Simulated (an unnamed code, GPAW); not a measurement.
**Sr3SiS (model structure): plasmons and their dispersion**

What would EELS show for Sr3SiS (model structure) at finite q? The structure is a model built here, which may or may not match a known phase. It was built so: All O replaced by S and Sn replaced by Si in the Pm-3m structure of Sr3SnO. The cell is first relaxed with the unnamed code.

Main program and level: GPAW 26.7.0; DFT, revPBE, plane-wave PAW (GPAW data sets), scalar-relativistic, RPA, finite momentum transfer.

## 1. Starting point

The structure is cubic, space group Pm-3m (No. 221). The conventional cell has a = 5.184 Å, b = 5.184 Å, c = 5.184 Å, α = 90.00°, β = 90.00°, γ = 90.00°. Sr has 2 S at 2.59 Å and 8 Sr at 3.67 Å and 4 Si at 3.67 Å nearest. Nearest to S lie 6 Sr at 2.59 Å. Si has 12 Sr at 3.67 Å nearest. All O replaced by S and Sn replaced by Si in the Pm-3m structure of Sr3SnO. Farther neighbours and most contacts between anions are not listed.

## 2. Relaxation

Spectra hang on bond lengths, so the cell is first brought to its minimum.

This step: DFT, revPBE, plane-wave PAW, default files, scalar-relativistic, relaxation (unnamed code).

File input.yaml:

```yaml
crystal:
  lattice:
    - [5.18416203, 0.0, 0.0]
    - [0.0, 5.18416203, 0.0]
    - [0.0, 0.0, 5.18416203]
  atoms:
    - { symbol: Sr, position: [0.5, 0.5, 0.0] }
    - { symbol: Sr, position: [0.5, 0.0, 0.5] }
    - { symbol: Sr, position: [0.0, 0.5, 0.5] }
    - { symbol: S, position: [0.5, 0.5, 0.5] }
    - { symbol: Si, position: [0.0, 0.0, 0.0] }
kpoints:
  mp_grid: { grid: [5, 5, 5] }
scf:
  occupations: { method: fermi_dirac, width: 0.05 }
hamiltonian:
  xc: revpbe
output:
  forces: true
  stress: true
relax:
  f_tol: 0.02
  max_steps: 50
  cell: {}
```

The run is started by

```console
$ dft run input.yaml --threads 1 --pin off --max-ram 4096MiB --backend cpu --events-out ev --progress --plain --runs-dir out
```

Numbers of over 12 decimals in the logs are rounded to 6 here.

What it wrote:

```text
Engine: dft, aarch64-unknown-linux-gnu
Pseudopotentials: kind: paw
Pseudopotential: Sr, paw, valence charge 10, recommended cutoff 420 eV (normal), Sr.paw
Pseudopotential: S, paw, valence charge 6, recommended cutoff 420 eV (normal), S.paw
Pseudopotential: Si, paw, valence charge 4, recommended cutoff 420 eV (normal), Si.paw
Functional definition: revPBE
  parameter kappa = 1.245
[...]
cell:  # Å, volume = 179.7200 Å³
    - [5.643287, 0, 0]
    - [0, 5.643287, 0.0]
    - [0, 0.0, 5.643287]
  atoms:
    - { symbol: Sr, position: [0.500000, 0.500000, 0] }
    - { symbol: Sr, position: [0.500000, 0, 0.500000] }
    - { symbol: Sr, position: [0, 0.500000, 0.500000] }
    - { symbol: S, position: [0.500000, 0.500000, 0.500000] }
    - { symbol: Si, position: [0, 0, 0] }
[key lines of the parts left out:]
SCF converged after 6 iterations
Free energy (F): -12193.518931 eV
Fermi energy:    6.409221 eV
P = ⅓ Tr σ = 0.0224 GPa (0.224 kbar)
```

Elapsed: 17 s, on 1 thread of Arm Neoverse V1, shared host; peak memory 0.45 GiB.

The steps of the relaxation:

```
step  energy less that of the first step (eV)  largest force component (eV/Å)  pressure (GPa)  volume (Å³)
   1                                   0.0000                          0.0000           13.29       139.33
   2                                  -1.1052                          0.0000            4.28       160.71
   3                                  -1.3109                          0.0000            1.16       173.32
   4                                  -1.3326                          0.0000            0.20       178.55
   5                                  -1.3332                          0.0000            0.00       179.72
  6*                                  -1.3370                          0.0000            0.02       179.72
```

Relaxation steps marked * repeat the geometry before them on a plane-wave basis chosen anew for their cell, so energy and pressure can jump there.

Forces are held to the 48 operations that the run works with; a distortion that breaks them can't arise in this run.

```
conventional cell, symmetrised  before  after   change
                         a (Å)   5.184  5.643   +8.9 %
                         b (Å)   5.184  5.643   +8.9 %
                         c (Å)   5.184  5.643   +8.9 %
              volume (Å³/atom)   27.87  35.94  +29.0 %
```

The relaxed structure:

```xyz
5
Lattice="5.6433 0.0000 0.0000 0.0000 5.6433 0.0000 0.0000 0.0000 5.6433" Properties=species:S:1:pos:R:3 pbc="T T T"
Sr    2.8216    2.8216    0.0000
Sr    2.8216    0.0000    2.8216
Sr    0.0000    2.8216    2.8216
S     2.8216    2.8216    2.8216
Si    0.0000    0.0000    0.0000
```

The relaxation ends with a pressure of 0.02 GPa.

## 3. Ground state

The self-consistent density comes first; it also tells whether there is a gap, which decides the occupations and the need for a Drude term.

This step: DFT, revPBE, plane-wave PAW (GPAW data sets), scalar-relativistic, ground state (GPAW 26.7.0).

File gs.py:

```python
from ase import Atoms
from ase.dft.bandgap import bandgap
from gpaw import GPAW, PW, FermiDirac

atoms = Atoms(['Sr', 'Sr', 'Sr', 'S', 'Si'],
              cell=[[5.643286949200, 0.000000000000, 0.000000000000],
                    [0.000000000000, 5.643286949200, 0.000000000000],
                    [0.000000000000, 0.000000000000, 5.643286949200]],
              scaled_positions=[[0.500000000000, 0.500000000000, 0.000000000000],
                                [0.500000000000, 0.000000000000, 0.500000000000],
                                [1.000000000000, 0.500000000000, 0.500000000000],
                                [0.500000000000, 0.500000000000, 0.500000000000],
                                [0.000000000000, 1.000000000000, 0.000000000000]],
              pbc=[True, True, True])
atoms.calc = GPAW(mode=PW(500), xc='revPBE', kpts={'size': (4, 4, 4), 'gamma': True},
                  occupations=FermiDirac(0.05), maxiter=150, txt='gs.txt')
print('energy (eV)', atoms.get_potential_energy())
print('Fermi level (eV)', atoms.calc.get_fermi_level())
print('valence electrons', atoms.calc.get_number_of_electrons())
print('gap (eV)', bandgap(atoms.calc, output=None)[0])
print('direct gap (eV)', bandgap(atoms.calc, direct=True, output=None)[0])
atoms.calc.write('gs.gpw')
```

The run is started by

```console
$ OMP_NUM_THREADS=1 python gs.py
```

What it wrote:

```text
__  _  _
 | _ |_)|_||  |
 |__||  | ||/\| - 26.7.0

Versions:
  Python: 3.12.14
  ASE:    3.29.0
  Numpy:  2.5.5
  Scipy:  1.18.1
  Libxc:  7.0.0

Input parameters:
  mode=PW(ecut=500.0),
  kpts=MonkhorstPack(size=(4, 4, 4), gamma=True),
  maxiter=150,
  occupations=Occupations(name='fermi-dirac', width=0.05, fixmagmom=False),
  xc=XC(name='revPBE')

Diagonalizing LCAO Hamiltonian
Converting LCAO to pw mode
[...]
| band index |      eig [eV] | occ [0-2] |
|          0 |       -31.702 |     2.000 |
|        ... |               |           |
|         13 |        -1.526 |     2.000 |
|         14 |         0.901 |     2.000 |
[...]
|         21 |         5.000 |     0.092 |
|         22 |         5.000 |     0.092 |

No gap
No difference between direct/indirect transitions

--- standard output ---
energy (eV) -17.161733
Fermi level (eV) 4.849063
valence electrons 40.0
gap (eV) 0.0
direct gap (eV) 0.0
[key lines of the parts left out:]
Converged in 11 steps
Free energy:     -17.163859
dipole moment: (-34.524867, -34.524867, -34.524867)  # |e|*Ang
```

Numbers from this step:

- energy: -17.16 eV
- Fermi energy: 4.849 eV
- electrons: 40

There are states at the Fermi level within the smearing, so the occupations stay smeared.

## 4. Bands for the response

At the fixed density, many empty bands are solved on the mesh of the response, since the spectrum sums over them.

This step: DFT, revPBE, plane-wave PAW (GPAW data sets), scalar-relativistic, bands at fixed density (GPAW 26.7.0).

File nscf.py:

```python
from ase.dft.bandgap import bandgap
from gpaw import GPAW, FermiDirac

calc = GPAW('gs.gpw').fixed_density(kpts={'size': (6, 6, 6), 'gamma': True}, nbands=83, convergence={'bands': 77},
                                    occupations=FermiDirac(0.05), txt='nscf.txt')
print('gap (eV)', bandgap(calc, output=None)[0])
print('direct gap (eV)', bandgap(calc, direct=True, output=None)[0])
print('top band over the Fermi level (eV)', min(calc.get_eigenvalues(kpt=k)[76] for k in range(len(calc.get_ibz_k_points()))) - calc.get_fermi_level())
calc.write('full.gpw', mode='all')
```

The run is started by

```console
$ OMP_NUM_THREADS=1 python nscf.py
```

What it wrote:

```text
Diagonalizing LCAO Hamiltonian
Converting LCAO to pw mode
convergence criteria:
- Maximum integral of absolute [eigenst]ate change: 4e-08 eV^2 / valence electron
maximum number of iterations: 150

SCF iterations
|iter     |      energy | eigst |  dens |
|iter:   1||             | +3.64 |       |
|iter:   2||             | +2.35 |       |
|iter:   3||             | +1.38 |       |
[...]
|iter:  16||             | -7.04 |       |
|iter:  17||             | -7.39 |       |
|iter:  18||             | -7.76c|       |
SCF steps: 18
  __  _  _
 | _ |_)|_||  |
 |__||  | ||/\| - 26.7.0

Versions:
  Python: 3.12.14
  ASE:    3.29.0
  Numpy:  2.5.5
  Scipy:  1.18.1
  Libxc:  7.0.0

Input parameters:
  mode=PW(ecut=500.0),
  convergence={'bands': 77},
  gpts=array([30, 30, 30]),
  kpts=MonkhorstPack(size=(6, 6, 6), gamma=True),
  maxiter=150,
  nbands=83,
  occupations=Occupations(name='fermi-dirac', width=0.05, fixmagmom=False),
  parallel={},
  xc=XC(name='revPBE')

--- standard output ---
gap (eV) 0.0
direct gap (eV) 0.0
top band over the Fermi level (eV) 18.738241
```

## 5. Loss at finite momentum

The inverse dielectric function at finite momentum is what electrons and inelastic X-rays measure.

This step: DFT, revPBE, plane-wave PAW (GPAW data sets), scalar-relativistic, RPA, finite momentum transfer (GPAW 26.7.0).

File eels.py:

```python
import numpy as np
from gpaw.response.df import DielectricFunction

df = DielectricFunction('full.gpw', frequencies={'type': 'nonlinear', 'domega0': 0.03, 'omega2': 8},
                        ecut=50,
                        eta=0.1,
                        nbands=77,
                        txt='df.txt')
for i, q_c in enumerate([[0.0000000000, 0.1666666667, 0.0000000000], [0.0000000000, 0.3333333333, 0.0000000000], [0.0000000000, 0.5000000000, 0.0000000000], [0.0000000000, 0.6666666667, 0.0000000000], [0.0000000000, 1.0000000000, 0.0000000000]]):
    df.get_eels_spectrum(xc='RPA', q_c=np.array(q_c), filename=f'eels_{i}.csv')
```

The run is started by

```console
$ OMP_NUM_THREADS=1 python eels.py
```

What it wrote:

```text
Using integrator: PointIntegrator
NonLinearFrequencyDescriptor(from 0.000 to 57.539 eV, 483 points)
Nonperiodic BCs:  [False False False]
Using integrator: PointIntegrator
NonLinearFrequencyDescriptor(from 0.000 to 57.539 eV, 483 points)
Nonperiodic BCs:  [False False False]
Using integrator: PointIntegrator

Calculating chi0 body with:
    Ground state adapter containing:
    Number of spins: 1
    Number of kpoints: 216
    Number of irreducible kpoints: 20
    Number of completely occupied states: 17
    Number of partially occupied states: 26

    Linear response parametrization:
    q_c: [0.0, 0.1666666667, 0.0]
    Number of frequency points: 483
    Planewave cutoff: 50.0
    Number of bands: 77
    Number of planewaves: 147
    Broadening (eta): 0.1

Integrating chi0 body.

Symmetries of q_c:
    Direct symmetries (Uq -> q): 8
    Indirect symmetries (TUq -> q): 0
In total 8 allowed symmetries.

60 groups of equivalent kpoints. 72.222222% reduction.

Integral kind: spectral function
```

Numbers from this step:

* centre of weight of the strongest loss peak in the window: 11.61 eV

The loss function −Im 1/ε(q,E) has structure finer than the step of the table below, so its rows give means over 1 eV, whole bins alone (the curve runs from 0 to 18.7 eV). Peaks (eV: height): q = 0.19 Å⁻¹ 6.0: 0.758, 10.3: 1.35, 11.3: 1.78; q = 0.37 Å⁻¹ 6.1: 0.749, 9.8: 0.995, 11.4: 1.56; q = 0.56 Å⁻¹ 10.2: 1.12, 11.4: 1.18, 12.5: 1.05, 13.8: 0.944; q = 0.74 Å⁻¹ 6.1: 0.579, 10.2: 1.03, 11.8: 0.884, 12.8: 0.820.

The momentum lies along (0.00, 1.00, 0.00); shown as far as the bands summed reach, 19 eV; sum at mesh points, not converged in k. Table of loss function −Im 1/ε(q,E) by energy loss; means over each step:

```
energy loss (eV)  q = 0.19 Å⁻¹  q = 0.37 Å⁻¹  q = 0.56 Å⁻¹  q = 0.74 Å⁻¹
               1        0.0346        0.0260        0.0211        0.0187
               2        0.0743        0.0584        0.0580        0.0643
               3         0.142         0.136         0.123         0.111
               4         0.248         0.201         0.169         0.142
               5         0.277         0.236         0.197         0.189
               6         0.646         0.607         0.551         0.490
               7         0.572         0.616         0.559         0.447
               8         0.439         0.534         0.529         0.444
               9         0.657         0.675         0.677         0.611
              10          1.08         0.875         0.974         0.888
              11          1.17          1.15         0.836         0.700
              12          1.57          1.19         0.892         0.730
              13         0.946         0.945         0.890         0.749
              14         0.648         0.726         0.707         0.670
              15         0.421         0.452         0.510         0.588
              16         0.289         0.319         0.379         0.452
              17         0.362         0.370         0.378         0.372
              18         0.305         0.320         0.348         0.353
```

## 6. Summary of results

- centre of weight of the strongest loss peak in the window (loss at finite momentum, q = 0.19 per Å): 11.6 eV

What this shows: At q = 0.19 Å⁻¹ the loss function has distinct maxima near 6.0 eV, 10.3 eV, 11.4 eV and 12.1 eV. Loss at finite momentum: the centre of weight of the main loss peak, taken over the points above half height, moves from 11.6 eV at q = 0.19 Å⁻¹ to 11.5 eV at 0.56 Å⁻¹. Heights and fine structure depend on the k-mesh and the broadening typed. The window ends at 19 eV, and stronger loss can lie above it. 

[Machine, clock and banner lines and Python warnings are left out of the logs.]

[Logs are printed without paths, hosts, clocks, repeated set-up lines and the standing remarks that a program may print on its own settings, such as how far it seeks lower states.]

[Hosts, paths, dates, database ids (printed as entryN), source tags and the programs' standing remarks are cut or masked in the printed files.]
